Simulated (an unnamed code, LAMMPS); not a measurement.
## Amorphous poly(phenylene vinylene) with methanol (capped chains of 2 units) at 400 K (168 atoms): a reference run and its variants

Density of this cell: 1.000 g/cm³. The cell holds 168 atoms: 76 C, 88 H and 4 O. Its edges and angles: a = 12.095 Å, b = 12.095 Å, c = 12.095 Å, α = 90.0°, β = 90.0°, γ = 90.0°. 4 poly(phenylene vinylene) chains of 2 units with methyl end groups, 4 methanol placed at random, at 1 g/cm³; overlaps pushed apart, then 20 ps at 800 K with MMFF94 bonds, angles, torsions, charges and radii (Halgren, J. Comput. Chem. 17, 490 (1996)) in harmonic and 12-6 forms. Snapshot after 30 ps at 400 K and fixed volume.

Geometry: as in the input.

Reference run: Kohn-Sham DFT, PBE+D4, PAW (set soft_2), plane waves (unnamed code), cutoff 420 eV, Γ point, fermi-dirac smearing of 0.05 eV.

- r.m.s. force component: 1.103 eV/Å
- pressure: 3.023 GPa
- gap (highest filled to lowest empty level): 2.16 eV
- SCF cycles: 10
- time: 32 s on 4 threads of Arm Neoverse V2, shared host

**Question.** The same geometry is run again with each of these changes. How far do the results move, and how long does each run take?
- functional LDA (no dispersion)
- functional r2SCAN+D4 (500 eV)
- k-mesh 2×2×2
- own harder PAW set (930 eV)
- support functions low
- cutoff 600 eV

Each row is set against the plane-wave reference (Kohn-Sham DFT, PBE+D4, PAW (set soft_2), plane waves; r.m.s. force component 1.10 eV/Å). Energies are set beside the reference only for runs with its functional, potentials and electron count. The program adds a Pulay correction for the finite basis to its stress, so pressure follows the cutoff otherwise than in a code without one. Times are for 4 threads of Arm Neoverse V2, shared host. The reference's time includes grids, which some other runs skip.

```csv
run,"Δ force, r.m.s. (meV/Å)",share of r.m.s. force (%),Δ energy (meV/atom),Δ pressure (GPa),Δ gap (eV),cycles,time,host memory (GiB)
reference,-,-,-,-,-,10,32 s,2.1
functional LDA (no dispersion),236,21.4,-,-1.71,-0.0636,10,27 s,1.9
functional r2SCAN+D4 (500 eV),124,11.3,-,-1.61,0.172,10,70 s,4.5
k-mesh 2×2×2,2.78,0.252,-0.0238,-5.0e-4,8.0e-4,10,5.1 min,6.1
own harder PAW set (930 eV),6.03,0.546,-,-0.0244,-9.0e-4,12,2.5 min,6.2
support functions low,5.56,0.504,-3.58,-0.0295,0.0019,11,2.6 min,3.7
cutoff 600 eV,4.71,0.427,-2.95,-0.0223,-2.0e-4,10,47 s,3.3
```

Among the changes of functional, dispersion, potentials or spin set against this reference, functional LDA (no dispersion) moves the forces most, by 236 meV/Å r.m.s. (21 %). Among numerical settings the force difference runs from 2.8 meV/Å (k-mesh 2×2×2) to 5.6 meV/Å (support functions low). At 168 atoms the run with support functions low takes roughly 4.9 times the time of plane waves (whose run also made extra analyses, so the like-for-like ratio is larger), in 11 SCF cycles against 10. Differences between support functions and plane waves include what basis error the plane-wave run still has. 

[Logs are printed without paths, hosts, clocks, repeated set-up lines and the standing remarks that a program may print on its own settings, such as how far it seeks lower states.]

[Hosts, paths, dates, database ids (printed as entryN), source tags and the programs' standing remarks are cut or masked in the printed files.]

[The MMFF94 radii named for the starting cell were scaled by 0.96; in molecules described by MMFF94, hydrogen bound to N, O or S took a small fixed 12-6 site in their place.]
